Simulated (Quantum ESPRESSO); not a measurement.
# VOF2 monolayer: how far a computed U hangs on its recipe

Wanted: U for V in VOF2 monolayer without fitting to experiment, with its cost and its spread between recipes.

Program: Quantum ESPRESSO 7.5. Level of theory: functionals named at each step; plane waves, U on orthogonalised atomic orbitals unless named otherwise, collinear spin, no spin–orbit coupling. Results are calculated unless marked as measured.

**1. Starting point**

The cell holds 4 atoms: 1 V, 1 O and 2 F. Its edges and angles: a = 3.085 Å, b = 3.732 Å, c = 17.495 Å, α = 90.0°, β = 90.0°, γ = 90.0°. It derives from VOF2. one layer cut from the bulk crystal, unrelaxed, 15 A of vacuum. Vacuum lies along c.

As a file:

```cif
data_structure
_symmetry_space_group_name_H-M 'P 1'
_symmetry_Int_Tables_number 1
_cell_length_a 3.0851
_cell_length_b 3.7319
_cell_length_c 17.4951
_cell_angle_alpha 90.000
_cell_angle_beta 90.000
_cell_angle_gamma 90.000
_cell_volume 201.43
loop_
_atom_site_label
_atom_site_type_symbol
_atom_site_fract_x
_atom_site_fract_y
_atom_site_fract_z
_atom_site_occupancy
V1 V 0.48022 0.46886 0.50000 1
O2 O 0.48022 0.01825 0.50000 1
F3 F 0.98022 0.52273 0.42869 1
F4 F 0.98022 0.52273 0.57131 1
```

The cell comes from a database of computed structures, and need not be the one that the compound takes in experiment.

**2. The magnetic state**

The response depends on the magnetic state, so a state is chosen first, with a typed U.

3 starts were run under PBE with U = 3.04 eV on V d, ortho-atomic projectors, Quantum ESPRESSO with GBRV potentials; the lowest per atom is taken, and its run is shown. Energies are taken at zero occupation width.

The input, pw.in:

```
&control
  calculation = 'scf'
  prefix = 'pw'
  outdir = './tmp/'
  pseudo_dir = './pseudo/'
  verbosity = 'low'
/
&system
  ibrav = 0
  nat = 4
  ntyp = 3
  ecutwfc = 45
  ecutrho = 360
  nbnd = 26
  occupations = 'smearing'
  smearing = 'fd'
  degauss = 0.00367493
  nspin = 2
  starting_magnetization(1) = 0.1538
/
&electrons
  conv_thr = 1.0e-08
  electron_maxstep = 120
  mixing_beta = 0.3
  mixing_mode = 'plain'
/
ATOMIC_SPECIES
  V 50.9415 V.upf
  O 15.9990 O.upf
  F 18.9984 F.upf
CELL_PARAMETERS angstrom
  3.08513700 0.00000000 0.00000000
  0.00000000 3.73186600 0.00000000
  0.00000000 0.00000000 17.49512100
ATOMIC_POSITIONS crystal
  V 0.48022100 0.46886400 0.50000000
  O 0.48022100 0.01824700 0.50000000
  F 0.98022100 0.52272900 0.42869100
  F 0.98022100 0.52272900 0.57130900
K_POINTS automatic
  7 6 1 0 0 0
HUBBARD {ortho-atomic}
U V-3d 3.04
```

Launch:

```console
OMP_NUM_THREADS=1 mpirun -n 4 pw.x -nk 4 -in pw.in > pw.out
```

What it wrote:

```text
Program PWSCF v.7.5 starts
[...]
unit-cell volume          =    1359.2960 (a.u.)^3
     number of atoms/cell      =            4
[...]
number of electrons       =        33.00
     number of Kohn-Sham states=           26
     kinetic-energy cutoff     =      45.0000  Ry
     charge density cutoff     =     360.0000  Ry
     scf convergence threshold =      1.0E-08
[...]
Exchange-correlation=  SLA  PW   PBX  PBC
[...]
Hubbard projectors: ortho-atomic
     Hubbard parameters of DFT+U (Dudarev formulation) in eV:
[...]
atomic species   magnetization
[...]
2 Sym. Ops. (no inversion) found
[...]
number of k points=    22  Fermi-Dirac smearing, width (Ry)=  0.0037
[...]
Number of occupied Hubbard levels =    3.0000
     Atomic wfc used for Hubbard projectors are orthogonalized
[...]
iteration #  1     ecut=    45.00 Ry     beta= 0.30
[...]
Number of occupied Hubbard levels =    2.1156
[...]
total energy              =    -274.34089246 Ry
     estimated scf accuracy    <       1.47201438 Ry
     total magnetization       =     1.00 Bohr mag/cell
     absolute magnetization    =     1.35 Bohr mag/cell
     iteration #  2     ecut=    45.00 Ry     beta= 0.30
[...]
total energy              =    -274.55889363 Ry
     estimated scf accuracy    <       0.89160911 Ry
     total magnetization       =     1.00 Bohr mag/cell
[...]
k =-0.1429 0.2756 0.0000 (  6906 PWs)   bands (ev):
[...]
k =-0.2857 0.1378 0.0000 (  6941 PWs)   bands (ev):
[...]
------ SPIN DOWN ----------
[...]
k = 0.2857-0.4134 0.0000 (  6896 PWs)   bands (ev):
[...]
k = 0.4286 0.1378 0.0000 (  6944 PWs)   bands (ev):
[...]
k = 0.4286 0.2756 0.0000 (  6915 PWs)   bands (ev):
[...]
k = 0.4286-0.4134 0.0000 (  6916 PWs)   bands (ev):
[...]
k =-0.4286 0.1378 0.0000 (  6944 PWs)   bands (ev):
[...]
7.0354   7.3372
          k =-0.4286 0.2756 0.0000 (  6915 PWs)   bands (ev):
[...]
-9.5472  -9.1826  -9.0902  -8.7989  -8.1001  -7.7611  -7.0511  -6.3787
    -1.3973  -1.3139  -0.7965  -0.7245   1.1206   5.9588   6.2627   6.8977
     7.8408   7.9691
     the Fermi energy is    -4.3524 ev
!    total energy              =    -274.73311544 Ry
     estimated scf accuracy    <          1.7E-09 Ry
     smearing contrib. (-TS)   =      -0.00000000 Ry
     internal energy E=F+TS    =    -274.73311544 Ry
     The total energy is F=E-TS. E is the sum of the following terms:
     one-electron contribution =   -1376.13902448 Ry
     hartree contribution      =     690.20056684 Ry
     xc contribution           =     -45.41646465 Ry
     ewald contribution        =     456.44669989 Ry
     Hubbard energy            =       0.17510696 Ry
     total magnetization       =     1.00 Bohr mag/cell
     absolute magnetization    =     1.41 Bohr mag/cell
     convergence has been achieved in  15 iterations
=------------------------------------------------------------------------------=
   JOB DONE.
=------------------------------------------------------------------------------=
```

The job ended after 39 s (4 MPI ranks of Arm Neoverse V2, shared host; peak memory 1.2 GiB).

```tsv
start	atoms	final state	energy (meV an atom)
parallel +	4	ferromagnetic	0.0
compensated q=(1/2,0,0) +−	8	antiferromagnetic	1.8
compensated q=(1/2,1/2,0) +−	8	antiferromagnetic	1.8
```

Spin moment in the sphere by atom:

```tsv
atom	spin moment in the sphere (μB)
V1	0.808
O2	-0.146
F3	-0.002
F4	-0.002
```

**3. Reference state for the response (PBE, q = 0 alone, QE, GBRV)**

The response needs a tightly converged ground state with the Hubbard machinery on and a vanishing or chosen U.

The potential files are GBRV's for PBE; pw.x takes the functional from them.

Edit pw.in of step 2 so:

```diff
@@ -14,2 +14,3 @@
   nbnd = 26
+  force_symmorphic = .true.
   occupations = 'smearing'
@@ -18,6 +19,6 @@
   nspin = 2
-  starting_magnetization(1) = 0.1538
+  starting_magnetization(1) = 0.0692
 /
 &electrons
-  conv_thr = 1.0e-08
+  conv_thr = 1.0e-11
   electron_maxstep = 120
@@ -40,4 +41,4 @@
 K_POINTS automatic
-  7 6 1 0 0 0
+  6 5 1 0 0 0
 HUBBARD {ortho-atomic}
-U V-3d 3.04
+U V-3d 1e-08
```

What it wrote:

```text
[banner, memory and clock lines left out]
Program PWSCF v.7.5 starts
[...]
unit-cell volume          =    1359.2960 (a.u.)^3
     number of atoms/cell      =            4
[...]
number of electrons       =        33.00
     number of Kohn-Sham states=           26
     kinetic-energy cutoff     =      45.0000  Ry
     charge density cutoff     =     360.0000  Ry
     scf convergence threshold =      1.0E-11
[...]
Exchange-correlation=  SLA  PW   PBX  PBC
[...]
Hubbard projectors: ortho-atomic
     Hubbard parameters of DFT+U (Dudarev formulation) in eV:
[...]
atomic species   magnetization
[...]
2 Sym. Ops. (no inversion) found
[...]
number of k points=    16  Fermi-Dirac smearing, width (Ry)=  0.0037
[...]
Number of occupied Hubbard levels =    3.0000
     Atomic wfc used for Hubbard projectors are orthogonalized
[...]
iteration #  1     ecut=    45.00 Ry     beta= 0.30
[...]
Number of occupied Hubbard levels =    2.1933
[...]
total energy              =    -274.55423402 Ry
     estimated scf accuracy    <       1.36518635 Ry
     total magnetization       =     1.00 Bohr mag/cell
     absolute magnetization    =     1.03 Bohr mag/cell
     iteration #  2     ecut=    45.00 Ry     beta= 0.30
[...]
total energy              =    -274.66579881 Ry
     estimated scf accuracy    <       1.45925598 Ry
[...]
4.3540   4.8604
          k = 0.0000 0.3307 0.0000 (  6905 PWs)   bands (ev):
[...]
5.5184   5.8478
[...]
k =-0.5000 0.0000 0.0000 (  6932 PWs)   bands (ev):
[...]
k =-0.5000 0.1653 0.0000 (  6958 PWs)   bands (ev):
[...]
k =-0.5000 0.3307 0.0000 (  6940 PWs)   bands (ev):
[...]
------ SPIN DOWN ----------
[...]
k = 0.3333 0.1653 0.0000 (  6946 PWs)   bands (ev):
[...]
k = 0.3333 0.3307 0.0000 (  6921 PWs)   bands (ev):
[...]
k =-0.3333 0.1653 0.0000 (  6946 PWs)   bands (ev):
[...]
6.1332   6.7708
          k =-0.3333 0.3307 0.0000 (  6921 PWs)   bands (ev):
[...]
-9.6667  -9.3409  -9.3015  -8.9879  -8.3418  -7.8713  -6.9094  -6.4305
    -1.7264  -1.4076  -1.3467  -0.9823   1.3051   5.4128   5.7107   6.2902
     7.3117   7.3857
     the Fermi energy is    -3.5976 ev
!    total energy              =    -274.91225535 Ry
     estimated scf accuracy    <          3.8E-12 Ry
     smearing contrib. (-TS)   =      -0.00011777 Ry
     internal energy E=F+TS    =    -274.91213758 Ry
     The total energy is F=E-TS. E is the sum of the following terms:
     one-electron contribution =   -1376.53481984 Ry
     hartree contribution      =     690.58845077 Ry
     xc contribution           =     -45.41246841 Ry
     ewald contribution        =     456.44669989 Ry
     Hubbard energy            =       0.00000000 Ry
     total magnetization       =     1.00 Bohr mag/cell
     absolute magnetization    =     1.28 Bohr mag/cell
     convergence has been achieved in  17 iterations
```

Run time: 35 s. Hardware: 4 MPI ranks; peak memory 1 GiB.

This step gave:

| Quantity | Value |
| --- | --- |
| magnetization | 1 μB |
| final state | ferromagnetic |
| largest moment | 0.755 μB |

**4. Reference state for the response, fixed occupations (PBE, q = 0 alone, QE, GBRV)**

hp.x divides by the density of states at the Fermi energy when occupations are smeared, so a state with whole occupations is run again with fixed ones.

Edit pw.in of step 3 so:

```diff
@@ -15,7 +15,5 @@
   force_symmorphic = .true.
-  occupations = 'smearing'
-  smearing = 'fd'
-  degauss = 0.00367493
+  occupations = 'fixed'
+  tot_magnetization = 1
   nspin = 2
-  starting_magnetization(1) = 0.0692
 /
@@ -26,2 +24,4 @@
   mixing_mode = 'plain'
+  startingpot = 'file'
+  startingwfc = 'file'
 /
```

What it wrote:

```text
[banner, memory and clock lines left out]
Program PWSCF v.7.5 starts
[...]
unit-cell volume          =    1359.2960 (a.u.)^3
     number of atoms/cell      =            4
[...]
number of electrons       =        33.00 (up:  17.00, down:  16.00)
     number of Kohn-Sham states=           26
     kinetic-energy cutoff     =      45.0000  Ry
     charge density cutoff     =     360.0000  Ry
     scf convergence threshold =      1.0E-11
[...]
Exchange-correlation=  SLA  PW   PBX  PBC
[...]
Hubbard projectors: ortho-atomic
     Hubbard parameters of DFT+U (Dudarev formulation) in eV:
[...]
atomic species   magnetization
[...]
2 Sym. Ops. (no inversion) found
[...]
number of k points=    16
[...]
Number of occupied Hubbard levels =    3.2008
     Atomic wfc used for Hubbard projectors are orthogonalized
[...]
iteration #  1     ecut=    45.00 Ry     beta= 0.30
[...]
Number of occupied Hubbard levels =    3.2010
[...]
total energy              =    -274.91223430 Ry
     estimated scf accuracy    <       0.00000104 Ry
     total magnetization       =     1.00 Bohr mag/cell
     absolute magnetization    =     1.28 Bohr mag/cell
     iteration #  2     ecut=    45.00 Ry     beta= 0.30
[...]
total energy              =    -274.91223434 Ry
     estimated scf accuracy    <       0.00000060 Ry
     total magnetization       =     1.00 Bohr mag/cell
[...]
-3.9802  -3.2876  -3.1387  -1.7038  -0.9433   1.8847   2.3780   2.7191
     3.9565   4.3435
          k = 0.0000 0.1653 0.0000 (  6943 PWs)   bands (ev):
[...]
4.3532   4.8596
          k = 0.0000 0.3307 0.0000 (  6905 PWs)   bands (ev):
[...]
5.5175   5.8472
[...]
k =-0.5000 0.0000 0.0000 (  6932 PWs)   bands (ev):
[...]
k =-0.5000 0.1653 0.0000 (  6958 PWs)   bands (ev):
[...]
k =-0.5000 0.3307 0.0000 (  6940 PWs)   bands (ev):
[...]
------ SPIN DOWN ----------
[...]
k = 0.3333 0.1653 0.0000 (  6946 PWs)   bands (ev):
[...]
k = 0.3333 0.3307 0.0000 (  6921 PWs)   bands (ev):
[...]
k =-0.3333 0.1653 0.0000 (  6946 PWs)   bands (ev):
[...]
6.1329   6.7703
          k =-0.3333 0.3307 0.0000 (  6921 PWs)   bands (ev):
[...]
-9.6666  -9.3405  -9.3019  -8.9872  -8.3424  -7.8706  -6.9106  -6.4311
    -1.7235  -1.4105  -1.3467  -0.9815   1.3038   5.4125   5.7105   6.2898
     7.3114   7.3854
     highest occupied, lowest unoccupied level (ev):    -3.8504   -3.4427
!    total energy              =    -274.91223446 Ry
     estimated scf accuracy    <          8.5E-12 Ry
     The total energy is the sum of the following terms:
     one-electron contribution =   -1376.53436973 Ry
     hartree contribution      =     690.58819828 Ry
     xc contribution           =     -45.41276290 Ry
     ewald contribution        =     456.44669989 Ry
     Hubbard energy            =       0.00000000 Ry
     total magnetization       =     1.00 Bohr mag/cell
     absolute magnetization    =     1.28 Bohr mag/cell
     convergence has been achieved in   9 iterations
```

Run time: 20 s. Hardware: 4 MPI ranks; peak memory 1.1 GiB; 78 s of CPU time.

Read from the output:

- magnetization: 1 μB
- final state: ferromagnetic
- largest moment: 0.755 μB

**5. PBE, q = 0 alone, QE, GBRV**

The cheapest recipe shifts the site in the one cell. hp.x does this by perturbation theory on a saved ground state with a vanishing U.

The input, hp.in:

```
&inputhp
  prefix = 'pw'
  outdir = './tmp/'
  nq1 = 1, nq2 = 1, nq3 = 1
  conv_thr_chi = 1.0e-06
  iverbosity = 2
/
```

Launch:

```console
OMP_NUM_THREADS=1 mpirun -n 4 hp.x -nk 4 -in hp.in > hp.out
```

What it wrote:

```text
[banner, memory and clock lines left out]
Program HP v.7.5 starts
[...]
Calculation of Hubbard parameters using the HP code based on DFPT
[...]
Exchange-correlation= PBE
[...]
unit-cell volume          =     1359.2960 (a.u.)^3
     number of atoms/cell      =             4
[...]
Input Hubbard parameters (in eV):
[...]
The grid of q-points ( 1, 1, 1)  (  1 q-points ) :
[...]
Calculation for q #   1 = (   0.0000000   0.0000000   0.0000000 )
[...]
G cutoff =  309.9484  ( 156791 G-vectors)     FFT grid: ( 36, 45,200)
     G cutoff =  154.9742  (  55439 G-vectors)  smooth grid: ( 25, 32,144)
[...]
Atomic wfc used for the projector on the Hubbard manifold are orthogonalized
[...]
atom #  1   q point #   1   iter #   1
      chi:   1  -0.4513485175
[...]
atom #  1   q point #   1   iter #   2
      chi:   1   0.2323975485   residue:    0.6837460660
[...]
atom #  1   q point #   1   iter #   3
      chi:   1  -0.1419101611   residue:    0.3743077096
[...]
atom #  1   q point #   1   iter #   4
      chi:   1  -0.1324935856   residue:    0.0094165755
[...]
atom #  1   q point #   1   iter #   5
      chi:   1  -0.1285089249   residue:    0.0039846607
[...]
atom #  1   q point #   1   iter #   6
      chi:   1  -0.1280703643   residue:    0.0004385605
[...]
chi:   1  -0.1281761656   residue:    0.0001058013
[...]
atom #  1   q point #   1   iter #  12
      chi:   1  -0.1283324028   residue:    0.0000018025
[...]
atom #  1   q point #   1   iter #  13
      chi:   1  -0.1283298278   residue:    0.0000025750
[...]
atom #  1   q point #   1   iter #  14
      chi:   1  -0.1283303564   residue:    0.0000005286
[...]
CONVERGENCE HAS BEEN REACHED
[...]
q #   1 =  0.000000000   0.000000000   0.000000000
     Post-processing calculation of Hubbard parameters ...
[...]
```

Wall time 1.7 min (4 MPI ranks); peak memory 1.2 GiB.

Site by site:

```tsv
site	electrons	χ₀ (1/eV)	χ (1/eV)	U (eV)
V (site 1 of hp.x)	3.201	-0.4513	-0.1283	5.58
```

For V the on-site elements alone give 1/χ₀ − 1/χ = 5.58 eV, and the program reports 5.58 eV from the full matrices.

Hubbard_parameters.dat:

```text
=-------------------------------------------------------------------------------=

                                 Hubbard U parameters:

       site n.  type  label  spin  new_type  new_label  manifold  Hubbard U (eV)
         1        1   V        1      1         V          3d       5.5768

  =-------------------------------------------------------------------------------=

          chi0 matrix :
   -0.451349

          chi matrix :
   -0.128330

        chi0^{-1} matrix :
   -2.215583

        chi^{-1} matrix :
   -7.792389

         Hubbard matrix :
    5.576806
```

U on V is 5.58 eV. All images of the site are shifted together here, so the value is not converged.

The response is measured on a state that is ferromagnetic, 0.8 μB.

**6. SCF at the computed U (PBE+U (5.58 eV, computed), QE, GBRV)**

A last run at the computed value shows what it does to the state.

Edit pw.in of step 4 so:

```diff
@@ -14,9 +14,10 @@
   nbnd = 26
-  force_symmorphic = .true.
-  occupations = 'fixed'
-  tot_magnetization = 1
+  occupations = 'smearing'
+  smearing = 'fd'
+  degauss = 0.00367493
   nspin = 2
+  starting_magnetization(1) = 0.0692
 /
 &electrons
-  conv_thr = 1.0e-11
+  conv_thr = 1.0e-08
   electron_maxstep = 120
@@ -24,4 +25,2 @@
   mixing_mode = 'plain'
-  startingpot = 'file'
-  startingwfc = 'file'
 /
@@ -43,2 +42,2 @@
 HUBBARD {ortho-atomic}
-U V-3d 1e-08
+U V-3d 5.58
```

Launch:

```console
OMP_NUM_THREADS=1 mpirun -n 4 pw.x -nk 4 -in pw.in > pw.out
```

What it wrote:

```text
[banner, memory and clock lines left out]
Program PWSCF v.7.5 starts
[...]
unit-cell volume          =    1359.2960 (a.u.)^3
     number of atoms/cell      =            4
[...]
number of electrons       =        33.00
     number of Kohn-Sham states=           26
     kinetic-energy cutoff     =      45.0000  Ry
     charge density cutoff     =     360.0000  Ry
[...]
The total energy is F=E-TS. E is the sum of the following terms:
     one-electron contribution =   -1375.80344026 Ry
     hartree contribution      =     689.87800276 Ry
     xc contribution           =     -45.41989538 Ry
     ewald contribution        =     456.44669989 Ry
     Hubbard energy            =       0.30918560 Ry
     total magnetization       =     1.00 Bohr mag/cell
     absolute magnetization    =     1.59 Bohr mag/cell
     convergence has been achieved in  15 iterations
[key lines of the parts left out:]
!    total energy              =    -274.58944740 Ry
the Fermi energy is    -4.6256 ev
```

Wall time 32 s (4 MPI ranks); peak memory 0.91 GiB.

This step gave:

| Item | Value |
| --- | --- |
| magnetization | 1 μB |
| final state | ferromagnetic |
| largest moment | 0.87 μB |

**7. Reference state for the response (PBE, q-mesh 2×2×1, QE, GBRV)**

The response needs a tightly converged ground state with the Hubbard machinery on and a vanishing or chosen U.

Edit pw.in of step 6 so:

```diff
@@ -14,2 +14,3 @@
   nbnd = 26
+  force_symmorphic = .true.
   occupations = 'smearing'
@@ -21,3 +22,3 @@
 &electrons
-  conv_thr = 1.0e-08
+  conv_thr = 1.0e-11
   electron_maxstep = 120
@@ -40,4 +41,4 @@
 K_POINTS automatic
-  6 5 1 0 0 0
+  6 6 1 0 0 0
 HUBBARD {ortho-atomic}
-U V-3d 5.58
+U V-3d 1e-08
```

What it wrote:

```text
[banner, memory and clock lines left out]
Program PWSCF v.7.5 starts
[...]
unit-cell volume          =    1359.2960 (a.u.)^3
     number of atoms/cell      =            4
[...]
number of electrons       =        33.00
     number of Kohn-Sham states=           26
     kinetic-energy cutoff     =      45.0000  Ry
     charge density cutoff     =     360.0000  Ry
[...]
The total energy is F=E-TS. E is the sum of the following terms:
     one-electron contribution =   -1376.53475694 Ry
     hartree contribution      =     690.58832779 Ry
     xc contribution           =     -45.41250946 Ry
     ewald contribution        =     456.44669989 Ry
     Hubbard energy            =       0.00000000 Ry
     total magnetization       =     1.00 Bohr mag/cell
     absolute magnetization    =     1.28 Bohr mag/cell
     convergence has been achieved in  17 iterations
[key lines of the parts left out:]
!    total energy              =    -274.91234637 Ry
the Fermi energy is    -3.5927 ev
```

Run time: 41 s. Hardware: 4 MPI ranks; peak memory 1.2 GiB.

This step gave:

| Property | Result |
| --- | --- |
| magnetization | 1 μB |
| final state | ferromagnetic |
| largest moment | 0.755 μB |

[end of part 1 of 2]

[Logs and program files are shortened in this print: banners, set-up blocks, solver, clock and traceback lines can be left out without a mark of their own.]

[Logs are printed without paths, hosts, clocks, repeated set-up lines and the standing remarks that a program may print on its own settings, such as how far it seeks lower states.]

[Hosts, paths, dates, database ids (printed as entryN), source tags and the programs' standing remarks are cut or masked in the printed files.]

[Where a cell is said to come from a database of computed structures, the database is the Materials Project.]
